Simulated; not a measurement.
# Second-order optical response of SnSeS (model structure)

How strongly does SnSeS (model structure) double the frequency of light? The structure is a model built here, which may or may not match a known phase.

Program: an electronic-structure code. Level of theory: DFT, PBE, plane-wave PAW, default files, scalar-relativistic, independent-particle optical response without local fields. Results are calculated unless marked as measured.

## (1) Set-up

The cell holds 3 atoms: 1 Sn, 1 Se and 1 S. Cell: a = 3.675 Å, b = 3.675 Å, c = 29.694 Å, α = 90.0°, β = 90.0°, γ = 120.0°. The Se of the upper face replaced by S in a single layer of SnSe2. Vacuum lies along c. The height across the vacuum is the one that the program set for its solve, not the one typed.

As a file:

```cif
data_structure
_symmetry_space_group_name_H-M 'P 1'
_symmetry_Int_Tables_number 1
_cell_length_a 3.6753
_cell_length_b 3.6753
_cell_length_c 29.6938
_cell_angle_alpha 90.000
_cell_angle_beta 90.000
_cell_angle_gamma 120.000
_cell_volume 347.35
loop_
_atom_site_label
_atom_site_type_symbol
_atom_site_fract_x
_atom_site_fract_y
_atom_site_fract_z
_atom_site_occupancy
Sn1 Sn 0.00000 0.00000 0.32087 1
Se2 Se 0.33333 0.66667 0.27125 1
S3 S 0.66667 0.33333 0.37049 1
```

## (2) Relaxation

Spectra hang on bond lengths, so the cell is first brought to its minimum.

This step: DFT, PBE, plane-wave PAW, default files, scalar-relativistic, relaxation.

input.yaml reads:

```yaml
crystal:
  lattice:
    - [3.67525198, 0.0, 0.0]
    - [-1.83762599, 3.18286158, 0.0]
    - [0.0, 0.0, 19.055728]
  atoms:
    - { symbol: Sn, position: [0.0, 0.0, 0.5] }
    - { symbol: Se, position: [0.33333333, 0.66666667, 0.42267724] }
    - { symbol: S, position: [0.66666667, 0.33333333, 0.57732276] }
  periodic: [true, true, false]
kpoints:
  mp_grid: { grid: [8, 8, 1] }
scf:
  occupations: { method: fermi_dirac, width: 0.05 }
hamiltonian:
  xc: pbe
  pseudopotentials: { kind: paw }
output:
  forces: true
  stress: true
relax:
  f_tol: 0.02
  max_steps: 50
  cell: {}
```

The run is started by

```console
dft run input.yaml --threads 4 --pin off --max-ram 8192MiB --backend cpu --events-out ev --progress --plain --runs-dir out
```

Numbers of over 12 decimals in the logs are rounded to 6 here.

Log:

```text
[...]
F+E_penalty+E_count = -12396.38997052 eV   max|allowed force component| = 7.039e-3 eV/Å   (the final SCF, on the basis selected at the relaxed cell)
  cell:  # Å, volume = 368.8639 Å³
    - [3.787347, 0, 0]
    - [-1.893674, 3.279939, 0]
    - [0, 0, 29.693766]
  atoms:
    - { symbol: Sn, position: [1.0579530991158107e-18, 0, 0.322640] }
    - { symbol: Se, position: [0.333333, 0.666667, 0.268249] }
    - { symbol: S, position: [0.666667, 0.333333, 0.371724] }
[key lines of the parts left out:]
SCF converged after 9 iterations
Free energy (F): -12396.389971 eV
Fermi energy:    -5.749611 eV
P = ½ c Tr σ = -0.0431 N/m
```

The job ended after 7.7 s (4 threads of AMD EPYC 9R45, shared host; peak memory 0.69 GiB; 26 s of CPU time).

With the open boundary the program solves in a cell lengthened to 29.7 Å along the normal; volumes below are of that cell.

The steps of the relaxation:

```csv
step,energy less that of the first step (eV),largest force component (eV/Å),volume (Å³)
1,0.0000,1.9944,347.35
2,-0.1374,1.1002,354.23
3,-0.2288,0.2748,369.09
4,-0.2278,0.2524,368.73
5,-0.2312,0.0063,368.86
6*,-0.2323,0.0070,368.86
```

Relaxation steps marked * repeat the geometry before them on a plane-wave basis chosen anew for their cell, so energy and pressure can jump there. Relaxation step 4 was tried and not accepted.

Forces are held to the 6 operations that the run works with; a distortion that breaks them can't arise in this run.

```csv
cell as run,before,after,change
a (Å),3.675,3.787,+3.1 %
b (Å),3.675,3.787,+3.0 %
```

The atoms that moved most (Å, along periodic axes as changes of fractional coordinates times the final cell, across vacuum about the mean position):

```csv
atom,dx,dy,dz,length
Se2,0.000,0.000,-0.089,0.089
Sn1,0.000,0.000,0.053,0.053
S3,0.000,0.000,0.037,0.037
```

The relaxed structure:

```
Sn Se S
1.0
     3.78735    0.00000    0.00000
    -1.89367    3.27994    0.00000
     0.00000    0.00000   29.69377
Sn Se S
1 1 1
Direct
  0.00000 0.00000 0.32264
  0.33333 0.66667 0.26825
  0.66667 0.33333 0.37172
```

The relaxation ends with a largest force component of 0.0070 eV/Å.

## (3) Ground state and bands

First the ground state: is it a metal or has it a gap?

This step: DFT, PBE, plane-wave PAW, default files, scalar-relativistic, ground state.

input.yaml reads:

```yaml
crystal:
  lattice:
    - [3.7873471957, 0.0, 0.0]
    - [-1.8936735978, 3.2799388844, 0.0]
    - [0.0, 0.0, 29.6937659311]
  atoms:
    - { symbol: Sn, position: [0.0, 0.0, 0.3226400217] }
    - { symbol: Se, position: [0.3333333333, 0.6666666667, 0.2682488889] }
    - { symbol: S, position: [0.6666666667, 0.3333333333, 0.371723648] }
  periodic: [true, true, false]
kpoints:
  mp_grid: { grid: [8, 8, 1] }
  band_path:
    path:
      - [0.0, 0.0, 0.0]
      - [0.5, 0.0, 0.0]
      - [0.33333333, 0.33333333, 0.0]
      - [0.0, 0.0, 0.0]
    npoints: 20
scf:
  occupations: { method: fermi_dirac, width: 0.05 }
  n_extra_bands: 7
hamiltonian:
  xc: pbe
  pseudopotentials: { kind: paw }
output:
  forces: true
  stress: true
  populations: true
  write_bands: true
  write_density: true
  write_potential: true
  elf: true
  volumetric_format: npy
```

Log:

```text
[...]
Crystal: 3 atoms, lattice volume = 368.864 Å³
Basis set: ecut = 420 eV, 7239 PW (Γ), exchange–correlation on 54×54×400 points (8 copies of the dense FFT grid, shifted against one another)
Bands: 25, of which v1, the nominal top of the filled ones, is band 18 counted from 1 (17 counted from 0)
[...]
k-points: 10 of 64 (time reversal used)
[...]
SCF 1 converged in 8 iterations: F = -12396.389971 eV  dr2 = 1.17e-8
[...]
SCF converged after 8 iterations
Free energy (F): -12396.389971 eV
[...]
Fermi energy:    -5.749603 eV
[...]
```

Wall time 4.5 s (4 threads); peak memory 0.85 GiB.

This step gave:

```
free energy                  : -12396.3900 eV
Fermi energy                 : -5.750 eV
gap by band count            : 0.9675 eV
electrons                    : 36
symmetry operations          : 6
gap on the path              : 0.9675 eV
least direct gap on the path : 1.364 eV
```

There is a gap, 0.97 eV on the path. The cell is left with forces up to 0.01 eV/Å after its relaxation.

## (4) Spectrum

The spectrum is a sum over vertical transitions between filled and empty bands at the fixed density, so many empty bands are needed.

This step: DFT, PBE, plane-wave PAW, default files, scalar-relativistic, independent-particle optical response without local fields.

input.yaml, the sections that differ from step 3:

```yaml
kpoints:
  mp_grid: { grid: [8, 8, 1] }
scf:
  occupations: { method: fixed }
output:
  optics:
    e_range: [0, 12]
    de: 0.05
    sigma: 0.15
    nscf_kmesh: { grid: [15, 15, 1] }
    bands: { spectra_wanted_up_to: 12 }
# crystal, hamiltonian: as in step 3
```

Log:

```text
[...]
Crystal: 3 atoms, lattice volume = 368.864 Å³
Basis set: ecut = 420 eV, 7239 PW (Γ)
Bands: 22, of which v1, the nominal top of the filled ones, is band 18 counted from 1 (17 counted from 0)
Symmetry: 6 space group operations
[...]
k-points: 10 of 64 (time reversal used)
[...]
SCF iter   1: F=—  HF=-12396.395651 eV  |F-HF|=—  |Δ(HF+E_count)|=         —  Δρ=1.23e-3  dr2=5.07e-2  ethr=1.77e-3  ⟨swp⟩=8.0  Hψ=1145  notcnv=0  defer=20
[...]
SCF iter  11: F=-12396.390034 eV  HF=-12396.390034 eV  |F-HF|=3.64e-11  |Δ(HF+E_count)|=  3.64e-11  Δρ=1.81e-8  dr2=3.77e-12  ethr=1.00e-12  ⟨swp⟩=15.5  Hψ=1327  notcnv=0
SCF 1 converged in 11 iterations: F = -12396.390034 eV  dr2 = 3.77e-12
[...]
NSCF: frozen V_eff on 27 k-points
[...]
output.optics: what the bands over the 58 summed would add to eps1, eps2 and the energy-loss function is held between a lower and an upper bound (7 Lanczos steps). eps1, eps2 and their loss function (loss_summed_bands) are given on every row as the summed bands alone make them. Along an axis, on a row where the two bounds hold the loss function to about 1 % of the greater of itself and 0.5 % of |1/eps|, its cell (loss_completed) is given, with the completed eps1 and eps2 that it is formed of (a cell that is left empty reads nan in the table and null in the record). The two bounds hold it so along every axis on all 241 rows up to 12.000 eV. [rest of the remark cut]
SCF converged after 11 iterations
Free energy (F): -12396.390034 eV
[...]
Internal energy: -12396.390034 eV  (E = F + TS)
E sigma→0 (E₀):  -12396.390034 eV
Fermi energy:    -6.249966 eV
[...]
--- Band table (eV; the first three rows and the last of 10) ---
  k-point 0: bands = [... 14 lower, -7.1455, -7.1455, -6.2500, -6.2500, -4.5967, -2.9762, -1.4544, -1.4544]
  k-point 1: bands = [... 14 lower, -7.4545, -7.2517, -7.0487, -6.2749, -4.0530, -2.3166, -1.5162, -1.1162]
  k-point 2: bands = [... 14 lower, -8.1106, -8.0222, -7.0705, -6.4149, -4.2878, -1.9974, -0.6036, -0.5317]
  k-point 9: bands = [... 14 lower, -9.7607, -9.1598, -7.2271, -6.9587, -4.2763, -0.8243, -0.6567, 0.2070]
```

Run time: 20 s. Hardware: 4 threads; peak memory 1.6 GiB; 75 s of CPU time.

In the SCF lines HF is the Harris–Foulkes energy and dr2 the Hartree energy of the density residual, in eV; the loop may stop once dr2 is under the threshold and the program's other checks hold. Hψ counts applications of the Hamiltonian.

Read-outs, printed or worked out from the files:

```
static polarisability along x                         : 4.540 Å
onset (0.5 % absorbance, or the direct gap if higher) : 1.425 eV
strongest absorbance peak                             : 4.707 eV
peak absorbance                                       : 22.34 %
least direct gap on the mesh                          : 1.380 eV
bands summed                                          : 58
spectra valid up to                                   : 17.20 eV
program's estimate of the k-sum error in Im epsilon   : 0.11 %
electrons in the f-sum                                : 16.18
```

The absorbance of the free sheet, E ∥ x or y has structure finer than the step of the table below, so its rows give means over 0.25 eV, whole bins alone (the curve runs from 0 to 12 eV). Peaks (eV: height): 3.600: 19.6, 4.700: 22.3, 6.400: 16.5, 8.650: 13.6.

Table of absorbance of the free sheet, E ∥ x or y by photon energy; means over each step:

photon energy (eV), absorbance of the free sheet, E ∥ x or y (%) and a bar:
```
     1.00        0.0 
     1.25        0.1 
     1.50        0.7 #
     1.75        1.6 ##
     2.00        2.0 ###
     2.25        2.2 ###
     2.50        3.2 #####
     2.75        4.5 ######
     3.00        4.7 #######
     3.25        7.7 ###########
     3.50       17.1 ########################
     3.75       16.9 ########################
     4.00       13.3 ###################
     4.25       13.1 ###################
     4.50       16.1 #######################
     4.75       21.0 ##############################
     5.00       16.2 #######################
     5.25       14.6 #####################
     5.50       13.2 ###################
     5.75       12.8 ##################
     6.00       15.6 ######################
     6.25       15.7 #######################
     6.50       15.7 ######################
     6.75       11.9 #################
     7.00        7.5 ###########
     7.25        6.6 #########
     7.50        5.4 ########
     7.75        5.1 #######
     8.00        6.2 #########
     8.25        7.5 ###########
     8.50       11.9 #################
     8.75       12.8 ##################
     9.00       10.3 ###############
     9.25        8.2 ############
     9.50        7.0 ##########
     9.75        6.8 ##########
    10.00        6.2 #########
    10.25        5.2 #######
    10.50        4.8 #######
    10.75        4.6 #######
    11.00        5.1 #######
    11.25        5.1 #######
    11.50        5.1 #######
    11.75        5.2 #######
```

## (5) Second-order susceptibility

The static χ(2) follows from first-order wave functions by the 2n+1 theorem, local fields included.

This step: DFT, PBE, plane-wave PAW, default files, scalar-relativistic, static second-order response by perturbation theory.

input.yaml, as its differences from that of step 4:

```diff
@@ -17,8 +17,3 @@
   pseudopotentials: { kind: paw }
-output:
-  optics:
-    e_range: [0, 12]
-    de: 0.05
-    sigma: 0.15
-    nscf_kmesh: { grid: [15, 15, 1] }
-    bands: { spectra_wanted_up_to: 12 }
+dielectric:
+  raman: true
```

Log:

```text
[...]
Crystal: 3 atoms, lattice volume = 368.864 Å³
Basis set: ecut = 420 eV, 7239 PW (Γ), exchange–correlation on 54×54×400 points (8 copies of the dense FFT grid, shifted against one another)
Bands: 22, of which v1, the nominal top of the filled ones, is band 18 counted from 1 (17 counted from 0)
[...]
k-points: 21 of 64 (irreducible under 2 space group operations, time reversal used)
[...]
SCF 1 converged in 10 iterations: F = -12396.389970 eV  dr2 = 2.32e-11
[...]
DFPT response loops at Γ: preconditioner auto → none (the input reference at scf.mixing.eps_inf says where Resta's filter doesn't serve); β = 0.50; Broyden in place of MSR1
[...]
Bands: 19, of which v1, the nominal top of the filled ones, is band 18 counted from 1 (17 counted from 0)
k-points: 136 of 512 (irreducible under 2 space group operations, time reversal used)
[...]
SCF 1 converged in 7 iterations: F = -12396.384130 eV  dr2 = 1.74e-11
[...]
SCF converged after 10 iterations
Free energy (F): -12396.389970 eV
[...]
Fermi energy:    -6.250029 eV
[...]
ε∞ (high-frequency dielectric tensor):
[...]
α∞ (the layer's polarisability for a field applied outside it; Å, Gaussian; ε∞ is over the cell's 29.694 Å):
[...]
solved inside a basis spanned on kpoints, on 16×16×2 k-points: ε∞ is read to err by 1.0e-2, Z* by 2.4e-2 e (field_mesh: kpoints solves on kpoints); Z* is corrected for what the basis lacks
[...]
```

It took 6.2 min on 4 threads; peak memory 2.9 GiB.

This step gave:

| Property | Result |
| --- | --- |
| largest chi(2) component at low energy | 44.89 nm pm/V |

Static second-order susceptibility; symmetry ties some of these components together, cell value times cell height. Chi2, by row:

```csv
component,χ(2) (nm·pm/V)
xxy,44.89
yyy,-44.89
```

## (6) Summary of results

| Quantity | Value |
| --- | --- |
| gap on the path | 0.968 eV |
| least direct gap on the path | 1.36 eV |
| static polarisability along x | 4.54 Å |
| onset (0.5 % absorbance, or the direct gap if higher) | 1.42 eV |
| strongest absorbance peak | 4.71 eV |
| peak absorbance | 22.3 % |
| largest chi(2) component at low energy (second-order susceptibility) | 44.9 nm pm/V |

What this shows: The largest component at low energy is 44.9 nm pm/V. In the base spectrum excitons and phonon-assisted transitions are missing, and so are local fields; PBE gaps are as a rule too small, which pulls the onset down and the polarisability up. In the base run ε includes the program's bounded estimate of what the bands above those summed add. Spin-orbit coupling is left out although heavy atoms are present. In the base run the cell is 29.7 Å high, and the in-plane polarisability is (ε − 1) times that height over 4π; a run in another cell uses its own height.

[Logs are printed without paths, hosts, clocks, repeated set-up lines and the standing remarks that a program may print on its own settings, such as how far it seeks lower states.]

[Hosts, paths, dates, database ids (printed as entryN), source tags and the programs' standing remarks are cut or masked in the printed files.]
